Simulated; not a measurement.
**Optical spectrum of Ta, level by level**

How far do the settings move the optical read-outs of Ta?

Calculated with an electronic-structure code; DFT, PBE, plane-wave PAW, default files, scalar-relativistic, independent-particle optical response without local fields.

**1. Starting point**

It takes space group Im-3m (No. 229, cubic). The conventional cell has a = 3.303 Å, b = 3.303 Å, c = 3.303 Å, α = 90.00°, β = 90.00°, γ = 90.00°. Nearest to Ta lie 8 Ta at 2.86 Å.

**2. Spectrum**

With the density converged, the vertical transitions are summed over the zone.

input.yaml

```yaml
crystal:
  lattice:
    - [-1.65128, 1.65128, 1.65128]
    - [1.65128, -1.65128, 1.65128]
    - [1.65128, 1.65128, -1.65128]
  atoms:
    - { symbol: Ta, position: [0.0, 0.0, 0.0] }
kpoints:
  mp_grid: { grid: [12, 12, 12] }
scf:
  occupations: { method: fermi_dirac, width: 0.05 }
hamiltonian:
  xc: pbe
  pseudopotentials: { kind: paw }
output:
  optics:
    e_range: [0, 20]
    de: 0.05
    sigma: 0.1
    drude_damping: 0.05
    nscf_kmesh: { grid: [14, 14, 14] }
    bands: { spectra_wanted_up_to: 20 }
```

On the command line:

```bash
dft run input.yaml --threads 4 --pin off --max-ram 8192MiB --backend cpu --events-out ev --progress --plain --runs-dir out
```

Numbers of over 12 decimals in the logs are rounded to 6 here.

The log of the run:

```text
[...]
Crystal: 1 atoms, lattice volume = 18.010 Å³
Basis set: ecut = 420 eV, 369 PW (Γ)
Bands: 11, of which v1, the nominal top of the filled ones, is band 7 counted from 1 (6 counted from 0)
[...]
Space group: Im-3m (ITA 229), of the structure as read, at distance tolerance 2.6e-5 Å
k-points: 72 of 1728
[...]
SCF 1 converged in 7 iterations: F = -9932.247565 eV  dr2 = 6.55e-13
[...]
SCF converged after 7 iterations
Free energy (F): -9932.247565 eV
[...]
Fermi energy:    18.628385 eV
[...]
(head of the table of spectra)
# intraband_term = drude
# n_periodic_directions = 3
# eps1_interband_at_0(xx yy zz xy xz yz) = 72.028134 72.028134 72.028134 -0.000000 -0.000000 0.000000
# eps1_interband_at_0_completed(xx yy zz) = 72.060917 72.060917 72.060917
# k_sum = mesh_cells
# eps2_relative_error = 0.0024
# drude_weight_relative_error = 0.0044
# eps1_interband_at_0_relative_error = 0.0037
# f_sum_interband_n_eff(xx yy zz) = 10.931454 10.931454 10.931454
# f_sum_interband_n_eff_momentum_only(xx yy zz) = 8.153753 8.153753 8.153753
# fermi_ev = 18.642781
# fermi_mp_grid = 14 14 14
# fermi_mp_shift = 0 0 0
# occupation_method = fermi_dirac
# smearing_width_ev = 5e-2
# drude_damping_ev = 5e-2
# drude_plasma_energy_squared_ev2(xx yy zz xy xz yz) = 78.189705 78.189705 78.189705 0.000000 0.000000 -0.000000
# drude_plasma_energy_ev(xx yy zz) = 8.842494 8.842494 8.842494
# f_sum_intraband_n_eff(xx yy zz) = 1.021309 1.021309 1.021309
# f_sum_n_eff(xx yy zz) = 11.952762 11.952762 11.952762 of n_electrons = 13.000000
```

The job ended after 4.6 s (4 threads of Arm Neoverse V2, shared host; peak memory 0.78 GiB; 16 s of CPU time).

Numbers from this step:

| Property | Result |
| --- | --- |
| main peak of the optical conductivity above 1 eV, first axis | 5.276 eV |
| Drude plasma energy, first axis | 8.842 eV |
| bands summed | 19 |
| spectra valid up to | 28.82 eV |
| program's estimate of the k-sum error in Im epsilon | 0.24 % |
| electrons in the f-sum | 11.95 |

The Im ε, any direction by photon energy; read off at these points:

photon energy (eV), Im ε, any direction and a bar:
```
     0.50         35 ##############################
     1.00         10 ########
     1.50          9 #######
     2.00          8 #######
     2.50         13 ###########
     3.00         17 ##############
     3.25         17 ###############
     3.50         16 ##############
     4.00         13 ###########
     4.50         13 ###########
     5.00         20 #################
     5.25         27 ########################
     5.50         22 ###################
     6.00         10 ########
     6.50          6 #####
     7.00          4 ###
     7.50          4 ###
     8.00          3 ##
     8.50          4 ###
     9.00          5 ####
     9.50          4 ###
    10.00          3 ###
    10.50          3 ##
    11.00          3 ##
    11.50          2 ##
    12.00          2 ##
    12.50          2 #
    13.00          2 #
    13.50          2 ##
    14.00          2 ##
    14.50          2 ##
    15.00          2 ##
    15.50          2 #
    16.00          1 #
    16.50          1 #
    17.00          1 #
    17.50          1 
    18.00          0 
    18.50          0 
    19.00          0 
    19.50          0 
    20.00          0
```

The most distinct maxima of the Im ε, any direction lie at 3.25 and 5.25 eV, the highest at 5.25 eV. 

**3. Functional LDA**

The cell stays as it is, so only the potential changes with the functional.

This step: DFT, LDA, plane-wave PAW, default files, scalar-relativistic, independent-particle optical response without local fields.

input.yaml: that of step 2 with these lines changed.

```diff
@@ -12,3 +12,3 @@
 hamiltonian:
-  xc: pbe
+  xc: lda
   pseudopotentials: { kind: paw }
```

The log of the run:

```text
[...]
Crystal: 1 atoms, lattice volume = 18.010 Å³
Basis set: ecut = 420 eV, 369 PW (Γ)
Bands: 11, of which v1, the nominal top of the filled ones, is band 7 counted from 1 (6 counted from 0)
[...]
k-points: 72 of 1728
[...]
SCF 1 converged in 7 iterations: F = -9682.589925 eV  dr2 = 7.72e-13
[...]
SCF converged after 7 iterations
Free energy (F): -9682.589925 eV
[...]
Fermi energy:    18.295583 eV
[...]
(head of the table of spectra)
# intraband_term = drude
# n_periodic_directions = 3
[...]
# eps1_interband_at_0_completed(xx yy zz) = 74.333515 74.333515 74.333515
# k_sum = mesh_cells
# eps2_relative_error = 0.0024
# drude_weight_relative_error = 0.0032
# eps1_interband_at_0_relative_error = 0.0037
# f_sum_interband_n_eff(xx yy zz) = 10.905074 10.905074 10.905074
# f_sum_interband_n_eff_momentum_only(xx yy zz) = 8.128787 8.128787 8.128787
# fermi_ev = 18.295889
# fermi_mp_grid = 14 14 14
# fermi_mp_shift = 0 0 0
# occupation_method = fermi_dirac
# smearing_width_ev = 5e-2
# drude_damping_ev = 5e-2
[...]
# drude_plasma_energy_ev(xx yy zz) = 8.945180 8.945180 8.945180
# f_sum_intraband_n_eff(xx yy zz) = 1.045167 1.045167 1.045167
# f_sum_n_eff(xx yy zz) = 11.950241 11.950241 11.950241 of n_electrons = 13.000000
```

Wall time 4.8 s (4 threads); peak memory 0.78 GiB.

Numbers from this step:

```
main peak of the optical conductivity above 1 eV, first axis : 5.172 eV
Drude plasma energy, first axis                              : 8.945 eV
spectra valid up to                                          : 28.77 eV
```

The runs together. Im ε against photon energy; read off at these points:

| photon energy (eV) | base run | functional LDA |
| --- | --- | --- |
| 0.50 | 34.9 | 35.6 |
| 1.00 | 10.0 | 10.3 |
| 1.50 | 8.56 | 9.18 |
| 2.00 | 8.20 | 9.42 |
| 2.50 | 13.3 | 14.8 |
| 3.00 | 16.9 | 17.7 |
| 3.25 | 17.5 | 17.9 |
| 3.50 | 16.1 | 16.1 |
| 4.00 | 13.1 | 13.2 |
| 4.50 | 13.0 | 13.6 |
| 5.00 | 20.2 | 23.7 |
| 5.15 | 24.6 | 28.5 |
| 5.25 | 27.5 | 26.9 |
| 5.50 | 21.7 | 18.9 |
| 6.00 | 10.0 | 9.19 |
| 6.50 | 6.05 | 5.50 |
| 7.00 | 4.24 | 3.99 |
| 7.50 | 3.55 | 3.38 |
| 8.00 | 3.18 | 3.20 |
| 8.50 | 4.07 | 4.42 |
| 9.00 | 4.60 | 4.55 |
| 9.50 | 4.19 | 3.92 |
| 10.00 | 3.33 | 3.19 |
| 10.50 | 2.93 | 2.75 |
| 11.00 | 2.50 | 2.35 |
| 11.50 | 2.42 | 2.35 |
| 12.00 | 2.31 | 2.19 |
| 12.50 | 2.00 | 1.87 |
| 13.00 | 1.80 | 1.68 |
| 13.50 | 2.10 | 1.84 |
| 14.00 | 2.14 | 2.02 |
| 14.50 | 2.28 | 2.17 |
| 15.00 | 2.43 | 2.44 |
| 15.50 | 2.06 | 1.96 |
| 16.00 | 1.41 | 1.52 |
| 16.50 | 1.08 | 1.08 |
| 17.00 | 1.38 | 1.40 |
| 17.50 | 0.650 | 0.735 |
| 18.00 | 0.469 | 0.478 |
| 18.50 | 0.372 | 0.379 |
| 19.00 | 0.327 | 0.329 |
| 19.50 | 0.355 | 0.349 |
| 20.00 | 0.405 | 0.402 |

The conductivity's main peak above 1 eV goes from 5.28 to 5.17 eV and the Drude plasma energy along the first axis goes from 8.84 to 8.95 eV, at about the same cost.

**4. Functional r2SCAN**

Against step 2, at the same geometry, the functional and the cutoff change.

One rung up from the GGA: a meta-GGA.

This step: DFT, r2SCAN, plane-wave PAW, default files, scalar-relativistic, independent-particle optical response without local fields.

input.yaml: that of step 3 with these lines changed.

```diff
@@ -12,3 +12,3 @@
 hamiltonian:
-  xc: lda
+  xc: r2scan
   pseudopotentials: { kind: paw }
```

Total energies of two functionals don't compare. The cutoff isn't typed and follows the default for these files.

The log of the run:

```text
[...]
Crystal: 1 atoms, lattice volume = 18.010 Å³
Basis set: ecut = 500 eV, 459 PW (Γ), exchange–correlation on 96×96×96 points (64 copies of the dense FFT grid, shifted against one another)
Bands: 11, of which v1, the nominal top of the filled ones, is band 7 counted from 1 (6 counted from 0)
[...]
k-points: 72 of 1728
[...]
SCF 1 converged in 9 iterations: F = -9944.314203 eV  dr2 = 2.46e-12
[...]
SCF converged after 9 iterations
Free energy (F): -9944.314203 eV
[...]
Fermi energy:    18.447577 eV
[...]
(head of the table of spectra)
# intraband_term = drude
# n_periodic_directions = 3
[...]
# eps1_interband_at_0_completed(xx yy zz) = 68.465196 68.465196 68.465196
# k_sum = mesh_cells
# eps2_relative_error = 0.0025
# drude_weight_relative_error = 0.0053
# eps1_interband_at_0_relative_error = 0.0037
# f_sum_interband_n_eff(xx yy zz) = 11.412173 11.412173 11.412173
# f_sum_interband_n_eff_momentum_only(xx yy zz) = 7.877363 7.877363 7.877363
# fermi_ev = 18.479427
# fermi_mp_grid = 14 14 14
# fermi_mp_shift = 0 0 0
# occupation_method = fermi_dirac
# smearing_width_ev = 5e-2
# drude_damping_ev = 5e-2
[...]
# drude_plasma_energy_ev(xx yy zz) = 8.855024 8.855024 8.855024
# f_sum_intraband_n_eff(xx yy zz) = 1.024205 1.024205 1.024205
# f_sum_n_eff(xx yy zz) = 12.436378 12.436378 12.436378 of n_electrons = 13.000000
```

Wall time 7.8 s (4 threads); peak memory 0.82 GiB.

Read-outs, printed or worked out from the files:

```
main peak of the optical conductivity above 1 eV, first axis : 5.665 eV
Drude plasma energy, first axis                              : 8.855 eV
spectra valid up to                                          : 30.30 eV
program's estimate of the k-sum error in Im epsilon          : 0.25 %
electrons in the f-sum                                       : 12.44
```

The runs together. Table of Im ε by photon energy; read off at these points:

| photon energy (eV) | base run | functional r2SCAN |
| --- | --- | --- |
| 0.50 | 34.9 | 34.9 |
| 1.00 | 10.0 | 9.15 |
| 1.50 | 8.56 | 7.68 |
| 2.00 | 8.20 | 5.97 |
| 2.50 | 13.3 | 9.99 |
| 3.00 | 16.9 | 14.5 |
| 3.25 | 17.5 | 15.4 |
| 3.50 | 16.1 | 15.9 |
| 4.00 | 13.1 | 13.5 |
| 4.50 | 13.0 | 11.8 |
| 5.00 | 20.2 | 13.6 |
| 5.25 | 27.5 | 16.7 |
| 5.50 | 21.7 | 21.4 |
| 5.65 | 16.9 | 24.9 |
| 6.00 | 10.0 | 16.7 |
| 6.50 | 6.05 | 8.25 |
| 7.00 | 4.24 | 5.24 |
| 7.50 | 3.55 | 3.85 |
| 8.00 | 3.18 | 3.28 |
| 8.50 | 4.07 | 3.00 |
| 9.00 | 4.60 | 2.99 |
| 9.50 | 4.19 | 4.16 |
| 10.00 | 3.33 | 4.28 |
| 10.50 | 2.93 | 3.47 |
| 11.00 | 2.50 | 3.07 |
| 11.50 | 2.42 | 2.70 |
| 12.00 | 2.31 | 2.54 |
| 12.50 | 2.00 | 2.49 |
| 13.00 | 1.80 | 2.19 |
| 13.50 | 2.10 | 1.90 |
| 14.00 | 2.14 | 2.17 |
| 14.50 | 2.28 | 2.22 |
| 15.00 | 2.43 | 2.28 |
| 15.50 | 2.06 | 2.64 |
| 16.00 | 1.41 | 2.05 |
| 16.50 | 1.08 | 1.57 |
| 17.00 | 1.38 | 1.13 |
| 17.50 | 0.650 | 1.23 |
| 18.00 | 0.469 | 0.791 |
| 18.50 | 0.372 | 0.511 |
| 19.00 | 0.327 | 0.418 |
| 19.50 | 0.355 | 0.342 |
| 20.00 | 0.405 | 0.316 |

The conductivity's main peak above 1 eV goes from 5.28 to 5.67 eV and the Drude plasma energy along the first axis hardly moves (8.842 to 8.855 eV), at 1.7 times the base run's time.

**5. Spin-orbit coupling**

Does spin-orbit coupling matter here? It needs spinor wave functions, so it costs several times more.

This step: DFT, PBE, plane-wave PAW, default files, with spin-orbit coupling, independent-particle optical response without local fields.

input.yaml: that of step 4 with these lines changed.

```diff
@@ -12,4 +12,7 @@
 hamiltonian:
-  xc: r2scan
-  pseudopotentials: { kind: paw }
+  xc: pbe
+  pseudopotentials: { kind: paw_fr }
+magnetization:
+  noncollinear: true
+  spin_orbit: true
 output:
```

The log of the run:

```text
[...]
Crystal: 1 atoms, lattice volume = 18.010 Å³
Basis set: ecut = 420 eV, 369 PW (Γ)
Bands: 22, of which v1, the nominal top of the filled ones, is band 13 counted from 1 (12 counted from 0)
[...]
k-points: 72 of 1728
[...]
SCF 1 converged in 8 iterations: F = -9954.809038 eV  dr2 = 1.14e-12
[...]
SCF converged after 8 iterations
Magnetization: |M| = 0.0000 μB,  M = (+0.0000, +0.0000, +0.0000) μB
[...]
Free energy (F): -9954.809038 eV
[...]
Fermi energy:    18.596809 eV
[...]
(head of the table of spectra)
# intraband_term = drude
# n_periodic_directions = 3
[...]
# eps1_interband_at_0_completed(xx yy zz) = 82.138010 82.138010 82.138010
# k_sum = mesh_cells
# eps2_relative_error = 0.0022
# drude_weight_relative_error = 0.0041
# eps1_interband_at_0_relative_error = 0.0037
# f_sum_interband_n_eff(xx yy zz) = 10.969351 10.969351 10.969351
# f_sum_interband_n_eff_momentum_only(xx yy zz) = 8.209790 8.209790 8.209790
# fermi_ev = 18.613228
# fermi_mp_grid = 14 14 14
# fermi_mp_shift = 0 0 0
# occupation_method = fermi_dirac
# smearing_width_ev = 5e-2
# drude_damping_ev = 5e-2
[...]
# drude_plasma_energy_ev(xx yy zz) = 8.664494 8.664494 8.664494
# f_sum_intraband_n_eff(xx yy zz) = 0.980605 0.980605 0.980605
# f_sum_n_eff(xx yy zz) = 11.949955 11.949955 11.949955 of n_electrons = 13.000000
```

The job ended after 28 s (4 threads; peak memory 1.2 GiB; 1.8 min of CPU time).

This step gave:

* main peak of the optical conductivity above 1 eV, first axis: 5.327 eV
* Drude plasma energy, first axis: 8.664 eV
* bands summed: 38
* spectra valid up to: 28.79 eV
* program's estimate of the k-sum error in Im epsilon: 0.22 %
* electrons in the f-sum: 11.95

The Im ε has structure finer than the step of the table below, so its rows give means over 1 eV, whole bins alone (the curve runs from 0.3 to 20 eV). Peaks (eV: height): base run 3.2: 17.5, 5.2: 27.5; spin-orbit coupling 3.3: 17.5, 5.3: 26.9.

The runs together. Im ε against photon energy; means over each step:

| photon energy (eV) | base run | spin-orbit coupling |
| --- | --- | --- |
| 1 | 12.9 | 13.0 |
| 2 | 9.19 | 8.79 |
| 3 | 16.3 | 16.1 |
| 4 | 13.6 | 13.9 |
| 5 | 20.3 | 19.1 |
| 6 | 11.3 | 12.0 |
| 7 | 4.14 | 4.33 |
| 8 | 3.41 | 3.49 |
| 9 | 4.45 | 4.35 |
| 10 | 3.42 | 3.44 |
| 11 | 2.57 | 2.63 |
| 12 | 2.28 | 2.32 |
| 13 | 1.90 | 1.95 |
| 14 | 2.16 | 2.16 |
| 15 | 2.32 | 2.27 |
| 16 | 1.49 | 1.43 |
| 17 | 1.09 | 1.11 |
| 18 | 0.475 | 0.537 |
| 19 | 0.338 | 0.361 |

The conductivity's main peak above 1 eV goes from 5.28 to 5.33 eV and the Drude plasma energy along the first axis goes from 8.84 to 8.66 eV, at 6.1 times the base run's time.

**6. Cost and result**

Times are for 4 threads of Arm Neoverse V2, shared host. The series side by side:

| no. | run | Drude plasma energy, first axis (eV) | main peak of the optical conductivity above 1 eV, first axis (eV) | time | memory (GiB) |
| --- | --- | --- | --- | --- | --- |
| 1 | spectrum | 8.842 | 5.276 | 4.6 s | 0.78 |
| 2 | functional LDA | 8.945 | 5.172 | 4.8 s | 0.78 |
| 3 | functional r2SCAN | 8.855 | 5.665 | 7.8 s | 0.82 |
| 4 | spin-orbit coupling | 8.664 | 5.327 | 28 s | 1.2 |

**7. Results**

* main peak of the optical conductivity above 1 eV, first axis: 5.28 eV
* Drude plasma energy, first axis: 8.84 eV

In words: The Drude plasma energy along the first axis moves most in “spin-orbit coupling” (-2 %) and “functional LDA” (+1 %). It changes by under 1 % in “functional r2SCAN”. Along x the bare Drude plasma energy is 8.8 eV; Re ε first rises through zero at 2.05 eV, far lower, because interband transitions screen the carriers. Im ε is 8.6 there, so the loss peak at that energy is weak. Across the runs of step 6 the Drude plasma energy, first axis runs from 8.66 eV (spin-orbit coupling) to 8.95 eV (functional LDA), while the wall time spans a factor of 6.1. In the base run ε includes the program's bounded estimate of what the bands above those summed add. The carriers' damping of 0.05 eV is typed, not computed; at 0.8 eV the carriers give 62 % of Im ε along the first axis; the rest comes from the sum over bands, which at low energy also holds close bands and the noise of the mesh. Spin-orbit coupling is left out of the base run although heavy atoms are present. The Fermi-Dirac width of 0.05 eV acts as an electron temperature of 580 K in the carriers' term.

[Logs are printed without paths, hosts, clocks, repeated set-up lines and the standing remarks that a program may print on its own settings, such as how far it seeks lower states.]

[Hosts, paths, dates, database ids (printed as entryN), source tags and the programs' standing remarks are cut or masked in the printed files.]
